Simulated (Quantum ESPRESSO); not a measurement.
# Near-edge structure at the O K edge of NaHO (R3m), part 2 of 4

What does one-electron theory with a core hole give for the O K edge of NaHO (R3m)?

Quantum ESPRESSO 7.5; X-ray absorption near-edge structure, plane-wave PAW LDA, one-electron final states by a Lanczos continued fraction.

So far. Step 2 (Ground state of the crystal): The mesh shows a gap of 3.06 eV, so the hole is first treated in a charged cell, without the excited electron. Step 3 (Spectrum without a core hole, O atom 2): Main maxima below 24 eV (height): 4.6 eV (1.64), 6.2 eV (2.12), 10.4 eV (1.48), 12.6 eV (1.06), 14.4 eV (0.75) and 18.5 eV (1.47). A K edge sees empty p states on the absorber.

## (6) The atom with a core hole

Level of this step: all-electron atom with a core hole and its PAW potential, LDA, scalar-relativistic (Quantum ESPRESSO).

The frozen core must hold the hole, so the absorber gets a data set of its own.

File O.lda-n-kjpaw-1sch.ld1.in:

```
&input
   title='O', zed=8., rel=1, iswitch=3, dft='PZ',
   config='1s1 2s2 2p5'
/
&inputp
   file_pseudopw='O.lda-n-kjpaw-1sch.UPF', author='',
   lpaw=.true.,
   pseudotype=3,
   lloc=-1,
   rcloc=1.1,
   which_augfun='PSQ',
   rmatch_augfun_nc=.true.,
   nlcc=.true.,
   new_core_ps=.true.,
   rcore=0.7,
   tm=.true.,
   zval=7,
   lgipaw_reconstruction=.true., use_paw_as_gipaw=.true.
/
4
2S  1  0  2.00  0.00  1.00  1.30  0.0
2S  1  0  0.00  1.00  1.00  1.30  0.0
2P  2  1  5.00  0.00  0.90  1.35  0.0
2P  2  1  0.00  0.05  0.90  1.35  0.0
```

Started as:

```bash
> ld1.x < O.lda-n-kjpaw-1sch.ld1.in > O.lda-n-kjpaw-1sch.ld1.out
```

What it wrote:

```text
     [... banner and references ...]
PAW data will be used for GIPAW calculation
     --------------------------- All-electron run ----------------------------

     O
     scalar relativistic calculation

     atomic number is  8.00
     dft =PZ   lsd =0 sic =0 latt =0  beta=0.20 tr2=1.0E-14
     Exchange-correlation= PZ
                           (   1   1   0   0   0   0   0)
     mesh =1095 r(mesh) =  99.04343 a.u. xmin = -7.00 dx = 0.01250
     1 Ry =  13.60569312 eV, c = 137.03599908

     n l     nl                  e(Ry)          e(Ha)          e(eV)
     1 0     1S 1( 1.00)       -41.9355       -20.9678      -570.5619
     2 0     2S 1( 2.00)        -1.9275        -0.9637       -26.2246
     2 1     2P 1( 5.00)        -0.8665        -0.4332       -11.7888

     final scf error:  4.0E-15 reached in  24 iterations

     Etot =    -110.050736 Ry,     -55.025368 Ha,   -1497.316544 eV

     Ekin =     109.503055 Ry,      54.751527 Ha,    1489.864957 eV
     Encl =    -270.735536 Ry,    -135.367768 Ha,   -3683.544616 eV
     Eh   =      63.959833 Ry,      31.979916 Ha,     870.217855 eV
     Exc  =     -12.778088 Ry,      -6.389044 Ha,    -173.854739 eV

     normalization and overlap integrals

     s(1S/1S) =  1.000000  <r> =   0.1934  <r2> =    0.0503  r(max) =   0.1266
     s(1S/2S) = -0.000240
     s(2S/2S) =  1.000000  <r> =   1.0741  <r2> =    1.4086  r(max) =   0.8151
     s(2P/2P) =  1.000000  <r> =   1.0981  <r2> =    1.6070  r(max) =   0.7104

     ------------------------ End of All-electron run ------------------------

     --------------------- Generating PAW atomic setup --------------------

      Generating local potential from pseudized AE potential:
      Matching radius rcloc =   1.1000

[...]
(   1   1   0   0   0   0   0)
     mesh =1095 r(mesh) =  99.04343 a.u. xmin = -7.00 dx = 0.01250
     1 Ry =  13.60569312 eV, c = 137.03599908

     n l     nl                  e(Ry)          e(Ha)          e(eV)
[...]
final scf error:  4.0E-15 reached in  24 iterations

     Etot =    -110.050736 Ry,     -55.025368 Ha,   -1497.316544 eV

     Ekin =     109.503055 Ry,      54.751527 Ha,    1489.864957 eV
     Encl =    -270.735536 Ry,    -135.367768 Ha,   -3683.544616 eV
     Eh   =      63.959833 Ry,      31.979916 Ha,     870.217855 eV
     Exc  =     -12.778088 Ry,      -6.389044 Ha,    -173.854739 eV

     normalization and overlap integrals

     s(1S/1S) =  1.000000  <r> =   0.1934  <r2> =    0.0503  r(max) =   0.1266
     s(1S/2S) = -0.000240
     s(2S/2S) =  1.000000  <r> =   1.0741  <r2> =    1.4086  r(max) =   0.8151
     s(2P/2P) =  1.000000  <r> =   1.0981  <r2> =    1.6070  r(max) =   0.7104

     ------------------------ End of All-electron run ------------------------

     ---------------------- Testing the pseudopotential ----------------------

     O
     scalar relativistic calculation

     atomic number is  8.00   valence charge is  7.00
     dft = SLA  PZ   NOGX NOGC   lsd =0 sic =0 latt =0  beta=0.20 tr2=1.0E-14
     mesh =1095 r(mesh) =  99.04343 xmin = -7.00 dx = 0.01250

     n l     nl             e AE (Ry)        e PS (Ry)    De AE-PS (Ry)
     1 0     2S   1( 2.00)       -1.92747       -1.92748        0.00000
     2 1     2P   1( 5.00)       -0.86646       -0.86647        0.00001

     eps = 5.9E-18  iter =  4

     Etot =    -110.050736 Ry,     -55.025368 Ha,   -1497.316544 eV
     Etotps =   -50.907907 Ry,     -25.453954 Ha,    -692.637362 eV

     Ekin =      48.297585 Ry,      24.148792 Ha,     657.122117 eV
     Encl =    -128.150435 Ry,     -64.075217 Ha,   -1743.575486 eV
     Ehrt =      41.723026 Ry,      20.861513 Ha,     567.670689 eV
     Ecxc =     -12.778083 Ry,      -6.389042 Ha,    -173.854681 eV
     (Ecc =      -0.066544 Ry,      -0.033272 Ha,      -0.905381 eV)

     ---------------------- End of pseudopotential test ----------------------
```

Wall time 0.76 s (1 MPI rank of Intel Xeon Platinum 8488C (Sapphire Rapids), shared host); peak memory 0.12 GiB.

Removing the core electron and adding it to the valence shell costs the free atom 530.6 eV.

## (7) Supercell with FCH, O atom 2

The holes are 5.5 Å apart. The excited electron is left out and a uniform background balances the charge.

File scf.in:

```
&control
   calculation='scf', prefix='x', pseudo_dir='../pp', outdir='tmp', tprnfor=.true.
/
&system
   ibrav=0, nat=18, ntyp=4, nbnd=52
   ecutwfc=62, ecutrho=360
   occupations='fixed'
   tot_charge=1
/
&electrons
   conv_thr=1.8e-07, electron_maxstep=120
   mixing_beta=0.5
/
ATOMIC_SPECIES
Na 1.0 Na.lda-spnl-kjpaw.UPF
O0 1.0 O.lda-n-kjpaw-1sch.UPF
O 1.0 O.lda-n-kjpaw.UPF
H 1.0 H.lda-n-kjpaw.UPF
CELL_PARAMETERS angstrom
  -1.90565338 1.10022949 -5.08102467
  0.00000000 6.60137697 0.00000000
  5.71696015 3.30068848 0.00000000
ATOMIC_POSITIONS crystal
Na   0.97895500 0.00701500 0.99298500
Na   0.47895500 0.17368167 0.15965167
Na   0.97895500 0.34034833 0.32631833
Na   0.47895500 0.50701500 0.49298500
Na   0.97895500 0.67368167 0.65965167
Na   0.47895500 0.84034833 0.82631833
O0   0.27119650 0.24293450 0.75706550
O    0.77119650 0.40960117 0.92373217
O    0.27119650 0.57626783 0.09039883
O    0.77119650 0.74293450 0.25706550
O    0.27119650 0.90960117 0.42373217
O    0.77119650 0.07626783 0.59039883
H    0.08004100 0.30665300 0.69334700
H    0.58004100 0.47331967 0.86001367
H    0.08004100 0.63998633 0.02668033
H    0.58004100 0.80665300 0.19334700
H    0.08004100 0.97331967 0.36001367
H    0.58004100 0.13998633 0.52668033
K_POINTS automatic
4 4 4 0 0 0
```

Started as:

```bash
> OMP_NUM_THREADS=1 mpirun --oversubscribe --bind-to none -np 4 pw.x -nk 4 -in scf.in > scf.out
```

What it wrote:

```text
     [... banner and references ...]
[banner, memory and clock lines left out]
using ibrav=0 with symmetry is DISCOURAGED, use correct ibrav instead

     G-vector sticks info

     bravais-lattice index     =            0
     lattice parameter (alat)  =      10.4635  a.u.
     unit-cell volume          =    1294.0397 (a.u.)^3
     number of atoms/cell      =           18
     number of atomic types    =            4
     number of electrons       =        96.00
     number of Kohn-Sham states=           52
     kinetic-energy cutoff     =      62.0000  Ry
     charge density cutoff     =     360.0000  Ry
     scf convergence threshold =      1.8E-07
     mixing beta               =       0.5000
     number of iterations used =            8  plain     mixing
     Exchange-correlation= SLA  PZ   NOGX NOGC
                           (   1   1   0   0   0   0   0)

     celldm(1)=  10.463492  celldm(2)=   0.000000  celldm(3)=   0.000000
     celldm(4)=   0.000000  celldm(5)=   0.000000  celldm(6)=   0.000000

     crystal axes: (cart. coord. in units of alat)
               a(1) = (  -0.344165   0.198703  -0.917642 )
               a(2) = (   0.000000   1.192221   0.000000 )
               a(3) = (   1.032494   0.596110   0.000000 )

     reciprocal axes: (cart. coord. in units 2 pi/alat)
               b(1) = (  0.000000  0.000000 -1.089749 )
               b(2) = ( -0.484265  0.838771  0.363250 )
               b(3) = (  0.968529  0.000000 -0.363250 )

     PseudoPot. #1 for Na:     Pseudo is Projector augmented-wave + core cor, Zval =  9.0

     ../pp/O.lda-n-kjpaw-1sch.UPF
     Pseudo is Projector augmented-wave + core cor, Zval =  7.0
     Shape of augmentation charge: PSQ
[...]
estimated scf accuracy    <       0.00000816 Ry

     iteration # 11     ecut=    62.00 Ry     beta= 0.50
     Davidson diagonalization with overlap
     ethr =  8.50E-09,  avg # of iterations =  4.1

     End of self-consistent calculation

          k = 0.0000 0.0000 0.0000 ( 10673 PWs)   bands (ev):

   -47.2239 -47.2020 -47.2009 -47.1480 -47.0989 -47.0981 -21.8820 -19.7957
   -19.7846 -19.7536 -19.7461 -19.7269 -19.7251 -19.7069 -19.6954 -19.6884
   -19.6789 -19.6597 -19.6433 -19.6327 -19.6283 -19.5965 -19.5860 -19.5796
   -19.5782 -15.2645 -15.0306 -15.0221 -14.8604 -14.7948  -8.6023  -5.6373
    -5.6151  -3.2973  -2.6752  -2.5932  -2.4250  -1.8438   0.2199   0.4437
     0.5171   0.5189   0.8513   0.9823   1.0070   1.0625   1.4121   1.4377
     3.9439   7.0170   7.9933   8.3620

     [... bands of 23 further k-points ...]

     highest occupied, lowest unoccupied level (ev):     1.4612    3.9439

!    total energy              =    -909.35771659 Ry
     total all-electron energy =     -2806.857428 Ry
     estimated scf accuracy    <       0.00000010 Ry

     The total energy is the sum of the following terms:
     one-electron contribution =    -512.37741656 Ry
     hartree contribution      =     298.30940802 Ry
     xc contribution           =    -135.69034262 Ry
     ewald contribution        =    -427.95596978 Ry
     one-center paw contrib.   =    -131.64339565 Ry

     convergence has been achieved in  11 iterations

     Forces acting on atoms (cartesian axes, Ry/au):

     atom    1 type  1   force =     0.02296592   -0.01325938    0.01414209
     atom    2 type  1   force =     0.02079815    0.01198814   -0.01001340
     atom    3 type  1   force =    -0.02284611   -0.01312259    0.02044946
[...]
atom   17 type  4   force =    -0.00008064    0.00004835    0.01799696
     atom   18 type  4   force =    -0.00983137   -0.00127852    0.01301928

     Total force =     0.106069     Total SCF correction =     0.000542

     XML data file, charge density, pseudopotentials, collected wavefunctions
```

Run time: 60 s. Hardware: 4 MPI ranks; peak memory 0.25 GiB.

Energy with the hole: -38189.241 eV, cores included.

(Part 2 of 4 ends here.)

[Banner, clock and machine lines of the logs are left out without a mark of their own.]

[Logs are printed without paths, hosts, clocks, repeated set-up lines and the standing remarks that a program may print on its own settings, such as how far it seeks lower states.]

[Hosts, paths, dates, database ids (printed as entryN), source tags and the programs' standing remarks are cut or masked in the printed files.]

[Lists of maxima count a maximum above −3 eV only where it reaches 4 % of the highest in the window and stands out from its surroundings by 2 % of it (1.5 % where it reaches 55 %); shoulders and weaker maxima are passed over, and of the rest the first, up to two pre-edge ones and the few strongest are named.]
